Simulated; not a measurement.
# Charge state 0 of Zn_i (6-fold void) in ZnS (F-43m), part 2 of 3

One charge state (0) of a self-interstitial in ZnS (F-43m), run in a cell of 54 host atoms with 1 Zn put in.

Plane-wave PAW DFT, r2SCAN and PBEsol; relaxation and single points of a defect supercell.

So far: Starting point; Relaxation, r2SCAN.

### Step 3. Levels and charges at this geometry

Level of this step: plane-wave PAW DFT, r2SCAN; single point of a neutral defect supercell on the structure relaxed with r2SCAN; PAW set soft_1.

Defect states can disperse in a cell of this size, so the energy is taken again at a 2×2×2 shifted mesh, on the relaxed structure. This run also reports how far each state near the gap is spread.

The sampling is now a 2×2×2 shifted mesh.

File q0.point/input.yaml:

```yaml
crystal:
  checkpoint: "../q0.relax.run"
  host: checkpoint
basis:
  ecutwfc: 500
  xc_grid: 2
hamiltonian:
  xc: r2scan
  pseudopotentials: { kind: paw, paw: { folder: soft_1 } }
kpoints:
  mp_grid: { grid: [2, 2, 2], shift: [0.5, 0.5, 0.5] }
scf:
  occupations: { method: fermi_dirac, width: 0.01 }
  max_iter: 100
output:
  forces: true
  eigenvalues: true
  charged_corrections:
    epsilon: 6.09
    static_epsilon: 9.21
    defect_position: [0.125, 0.291667, 0.791667]
  eigenstates: { localisation: true }
  populations: true
  band_densities: [{ bands: [v1, v1] }, { bands: [c1, c1] }]
  write_density: true
  write_potential: true
  volumetric_format: npy
checkpoint:
  read: "../q0.relax.run"
  write: "../q0.point.run"
  compress: false
  write_wavefunctions: false
  write_every: 100000
```

Command:

```
dft run input.yaml --threads 8 --pin off --max-ram 15073MiB --backend cpu --events-out ev --progress --plain --runs-dir out
```

Numbers of over 12 decimals in the logs are rounded to 6 here.

The program printed:

```text
[...]
crystal.checkpoint: the structure is that of <dir>, a `relax` run, at its step 11: its result, under r2scan at a charge of 0 e; 55 atoms read, 0 with a starting moment; crystal.structure_sha256 for this input is
[...]
Crystal: 55 atoms, lattice volume = 1057.178 Å³
Basis set: ecut = 500 eV, 26813 PW (Γ), exchange–correlation on 180×180×180 points (8 copies of the dense FFT grid, shifted against one another)
Bands: 304, of which v1, the nominal top of the filled ones, is band 249 counted from 1 (248 counted from 0)
Symmetry: 1 space group operations
[...]
k-points: 4 of 8 (time reversal used)
[...]
Stability of the state it starts from, as read at its close in the unpolarized treatment: not read negative (Ritz values of 1 − χ₀K, real part plus size of imaginary part, from 0.94 to 1.2, by its mixing steps under no symmetry)
[...]
SCF iter   9: F=-117624.896302 eV  HF=-117624.896302 eV  |F-HF|=5.82e-10  |Δ(HF+E_count)|=   3.18e-8  Δρ=8.72e-7  dr2=1.03e-8  dr2_τ=2.57e-10  ethr=2.01e-11  ⟨swp⟩=24.5  Hψ=13119  notcnv=0
SCF 1 converged in 9 iterations: F = -117624.896302 eV  dr2 = 1.03e-8
[...]
SCF converged after 9 iterations
Free energy (F): -117624.896302 eV
[...]
Internal energy: -117624.896302 eV  (E = F + TS)
E sigma→0 (E₀):  -117624.896302 eV
Fermi energy:    8.545930 eV
[...]
--- Forces (eV/Å), atoms counted from 1 ---
  atom   1  Zn     0.02160427     0.00445996     0.04188613
  atom   2  S     -0.02667743    -0.01703002    -0.01024200
  [... 1 atom left out ...]
  atom   4  S     -0.16526833    -0.07936905    -0.08328766
  [... 1 atom left out ...]
  atom   6  S      0.00906529     0.14526963     0.01448546
  atom   7  Zn    -0.00265284    -0.00018185     0.05495536
  [... 2 atoms left out ...]
  atom  10  S      0.01886506     0.00870940     0.14388372
  atom  11  Zn     0.05489088     0.05730908     0.05320486
  [... 6 atoms left out ...]
  atom  18  S     -0.02921866    -0.02446695    -0.03104712
  atom  19  Zn     0.03329949     0.00029526     0.03266069
  [... 9 atoms left out ...]
  atom  29  Zn     0.05297268     0.00089386    -0.00391035
  [... 12 atoms left out ...]
  atom  42  S     -0.08607941    -0.08166067    -0.15639453
  [... 12 atoms left out ...]
  atom  55  Zn     0.00520347    -0.01835003    -0.01095796
  max |Σ_I F_I| component: 1.49e-3 eV/Å
--- Band table (eV) ---
[...]
[... further k-points left out ...]
--- Löwdin populations: 55 sites ---
  site symbol       q [e]
     0     Zn     10.6721
     1      S      7.1318
  [... 1 atom left out ...]
     3      S      7.1362
  [... 1 atom left out ...]
     5      S      7.1490
     6     Zn     10.7069
  [... 2 atoms left out ...]
     9      S      7.1464
    10     Zn     10.7269
  [... 6 atoms left out ...]
    17      S      7.1338
    18     Zn     10.6733
  [... 9 atoms left out ...]
    28     Zn     10.7070
  [... 12 atoms left out ...]
    41      S      7.1352
  [... 12 atoms left out ...]
    54     Zn     11.6028
  spilling = 0.011000 (of n_electrons = 498.000000)
--- Band densities, each state counted as filled ---
  window                                       electrons  max residual (eV)  cut levels
  bands: [v1, v1]                               2.000000             2.8e-9           0
  bands: [c1, c1]                               2.000000             1.8e-4           0
```

It took 90 s on 8 threads of Arm Neoverse V2, shared host; peak memory 7.4 GiB; 12 min of CPU time.

Reading the cycles: dr2 is the Hartree energy of the density residual (eV), the measure of convergence; HF is the Harris–Foulkes estimate of the energy, which meets the free energy F at convergence.

Under r2SCAN at a 2×2×2 shifted mesh the largest force component on this structure is 0.17 eV/Å, so it isn't at rest in these settings.

States next to the filling edge at the first k-point, on the run's own zero (eigenstates.tsv). The participation number counts the atoms that a state is spread over, of 55; bands count from 0.

```
spin  band  energy (eV)  occupation  participation  largest share on  share
both   243        5.185        2.00           46.6               S30   0.03
both   244        5.301        2.00           41.7               S46   0.04
both   245        5.305        2.00           41.4                S4   0.04
both   246        5.710        2.00           41.1               S34   0.04
both   247        5.712        2.00           41.2               S20   0.04
both   248        7.774        2.00            8.9              Zn55   0.29
both   249        9.041        0.00           51.8              Zn55   0.03
both   250        9.383        0.00           33.7              Zn11   0.08
both   251        9.687        0.00           22.2              Zn29   0.12
both   252        9.690        0.00           22.3               Zn7   0.10
both   253        9.762        0.00           46.1              Zn47   0.04
```

Under r2SCAN at the first k-point of a 2×2×2 shifted mesh, the highest filled state is spread over 9 of 55 atoms, and the lowest empty one, 1.27 eV above it, is spread over 52 of 55 atoms.

Löwdin populations of the atoms near the centre, and their excess over far atoms of the same element, which can also hold differences between inequivalent host sites (the log counts sites from 0):

```csv
atom,distance from the centre (Å),electrons,excess
Zn55,1.19,11.603,0.930
Zn11,2.18,10.727,0.054
S6,2.29,7.149,0.018
S4,2.35,7.136,0.005
S42,2.37,7.135,0.004
Zn7,2.38,10.707,0.034
Zn29,2.38,10.707,0.034
S18,3.53,7.134,0.002
```

Smooth density of the highest filled band in the ac plane at fractional y = 0.292, through the centre, with atoms of S and Zn within 0.45 Å of it.

Ten steps, logarithmic in the rise over the least value, from '_' (0.000 Å⁻³) to '@' (0.061 Å⁻³), each cell a mean:
```
::--..::++##**==--====--::::....::--::....::----====::==####++..
::====--==##@@%%++--------::..::--------::::::------::**%%@@%%==
::**##**==++%%@@%%**::::::::..::----::::--::::::::....**%%@@@@**
::**%%%%%%++==##%%%%++::__......::::::..::::::....__..==##%%%%++
--**%%@@@@%%**--==++++--..____........____........____..--++++--
==**%%@@@@%%%%**--......__________....______....________......::
**++**########**++::::::..____________________________________--
##**======------::::==##**--..____________....________....__::++
++----..--**####**--..==****--........________________..::....==
..____..==##@@@@@@##==..__::::....::....______________..::::::..
______..--**%%@@%%##++::__________..........______..........::::
..______..::==++++==--..__________......__....______......__....
______________..::----::::....________________________......____
________......::--======--::......______________________________
..____........::------------::........____..____________________
..____....::::::::::--++--::::::::::..______..______......______
__________..----::....::::::..::----::..______________....______
________......::--::........__::--==::........________........__
______....::--------::..______..::--------::....______....::....
________....::------::..________..::----==--::....______........
__________....::::......__________....::::::::......______......
::________....::::....________________....::::::::..______..==++
**::__....__..::--::::::..____________..::--------::..______--##
##==..::----..::----====::..__..........::====--==--..::--::..++
```
Columns run along a (11.4 Å), rows up along c (11.4 Å). Atoms in or near the plane, at fractional coordinates: S at (0.25, 0.25), Zn at (0.99, 0.02), Zn at (0.00, 0.34), Zn at (0.00, 0.67), S at (0.58, 0.25), S at (0.59, 0.58), S at (0.58, 0.92), Zn at (0.33, 0.00), Zn at (0.34, 0.33), Zn at (0.35, 0.66), S at (0.92, 0.26), S at (0.92, 0.59), Zn at (0.66, 0.00), Zn at (0.67, 0.33) and more.

Smooth density of the lowest empty band in the ac plane at fractional y = 0.292, through the centre, with atoms of S and Zn within 0.45 Å of it.

Ten steps, logarithmic in the rise over the least value, from '_' (0.03 × 1e-2 Å⁻³) to '@' (1.36 × 1e-2 Å⁻³), each cell a mean:
```
%%@@@@%%==**%%%%**++******++==--**##**====++++++++==**@@@@##++##
%%@@@@%%++**@@@@%%**++**##**++--**######++==******++**%%@@@@%%++
**%%@@%%##++%%@@@@@@##******++--++########====++**++++##%%@@@@**
==**%%%%##****##%%%%##++++++==--::++****++==--====++==++**##**++
++**##%%%%%%##**++======++++====::........::----==========------
##%%%%%%%%%%%%@@@@%%%%%%##**++==----========++++========++****##
####%%######%%@@@@@@@@%%%%%%**==::--==++++==++**++--::::++**##**
****####++==++**%%@@%%@@%%%%##==....::==++====++++==------==****
######**--==####****##%%####**--==****====++++++++==++####**++**
++####**--++%%@@@@##++######**--**%%%%##++==******==++%%%%%%##++
--==++++====##@@@@@@##++**##**==++%%@@%%##--==++++==::**%%%%%%##
--..--======**##%%%%%%**==++++==::++%%%%##==--==++++--..++##%%##
--::--======++++++++++==========--..::==++====++++++++==----====
++++========++******++======----------==++++****++++++++++++++++
++++++==----==++****++++++++--::::--==++++++++****++====++****++
====++==::--====++**++**++++--______::======++++**++==----==++++
++====--__==****++==++++++==--..==++==::::====++++==**####++====
--++++--__++######**::==++++--::++******--::==++==--**%%%%%%##==
..::==--..--**######++..====--..==**##**++..::====..--##@@%%%%**
..::------::==******++::::----::..==++++++..__::----::--++****==
++++==============----::----------::::::::..::::--==============
######++++++++****++++++++====----==============----==++**######
%%%%%%##++++++**##**++++**++==::::--==++++==++++==--====**######
@@%%%%##==++************++++==::--::::==++**++++++==****++++####
```
Columns run along a (11.4 Å), rows up along c (11.4 Å). Atoms in or near the plane, at fractional coordinates: S at (0.25, 0.25), Zn at (0.99, 0.02), Zn at (0.00, 0.34), Zn at (0.00, 0.67), S at (0.58, 0.25), S at (0.59, 0.58), S at (0.58, 0.92), Zn at (0.33, 0.00), Zn at (0.34, 0.33), Zn at (0.35, 0.66), S at (0.92, 0.26), S at (0.92, 0.59), Zn at (0.66, 0.00), Zn at (0.67, 0.33) and more.

Valence density in the ac plane at fractional y = 0.292, through the centre, with atoms of S and Zn within 0.45 Å of it. It is the smooth field of the valence electrons, not physical close to the nuclei.

Values in units of 1e0 e/Å³, 13 rows by 16 columns, each cell a mean:
```
0.9 0.4 0.6 0.9 0.8 1.1 1.0 0.5 1.0 0.9 0.8 1.2 0.5 0.9 0.9 0.6
0.2 0.2 0.3 0.9 1.0 0.4 0.1 0.2 0.7 1.1 0.7 0.2 0.1 0.5 1.0 0.7
0.2 0.2 0.2 0.2 0.5 0.3 0.1 0.0 0.1 0.5 0.5 0.2 0.0 0.1 0.3 0.4
2.6 0.3 0.2 0.2 0.4 2.6 0.9 0.1 0.1 0.3 2.3 1.7 0.2 0.1 0.2 1.2
2.7 0.8 0.4 0.6 0.5 4.7 4.9 0.5 0.7 0.6 1.4 2.8 0.5 0.7 0.8 0.7
0.3 0.2 0.4 1.0 1.0 0.5 0.4 0.3 0.9 1.1 0.7 0.2 0.2 0.7 1.0 0.9
0.3 0.1 0.1 0.4 0.8 0.5 0.1 0.1 0.2 0.7 0.7 0.2 0.0 0.1 0.5 0.7
1.0 0.1 0.1 0.1 0.5 1.0 0.2 0.1 0.1 0.3 1.1 0.4 0.1 0.1 0.2 0.9
4.8 0.8 0.4 0.4 0.6 5.2 2.0 0.4 0.5 0.5 3.1 3.4 0.4 0.5 0.5 1.1
0.4 0.4 0.6 1.1 0.9 0.6 0.5 0.5 1.0 1.0 0.6 0.5 0.4 0.9 1.0 0.8
0.2 0.1 0.2 0.7 1.0 0.4 0.1 0.1 0.5 1.0 0.7 0.2 0.1 0.3 0.8 0.8
0.5 0.1 0.0 0.1 0.5 0.5 0.1 0.0 0.1 0.4 0.6 0.2 0.1 0.1 0.3 1.0
6.6 0.4 0.2 0.2 0.7 5.3 1.3 0.2 0.2 0.4 4.3 2.7 0.3 0.3 0.3 3.8
```
Columns run along a (11.4 Å), rows up along c (11.4 Å). Atoms in or near the plane, at fractional coordinates: S at (0.25, 0.25), Zn at (0.99, 0.02), Zn at (0.00, 0.34), Zn at (0.00, 0.67), S at (0.58, 0.25), S at (0.59, 0.58), S at (0.58, 0.92), Zn at (0.33, 0.00), Zn at (0.34, 0.33), Zn at (0.35, 0.66), S at (0.92, 0.26), S at (0.92, 0.59), Zn at (0.66, 0.00), Zn at (0.67, 0.33) and more.

[end of part 2 of 3]

[Logs are printed without paths, hosts, clocks, repeated set-up lines and the standing remarks that a program may print on its own settings, such as how far it seeks lower states.]

[Hosts, paths, dates, database ids (printed as entryN), source tags and the programs' standing remarks are cut or masked in the printed files.]

[A defect's name tells the site on which it was built; relaxed atoms can leave that site.]

[For some hosts the program warned that the k-mesh of the response run may be too coarse for force constants and the static dielectric constant; such warnings are not shown here.]
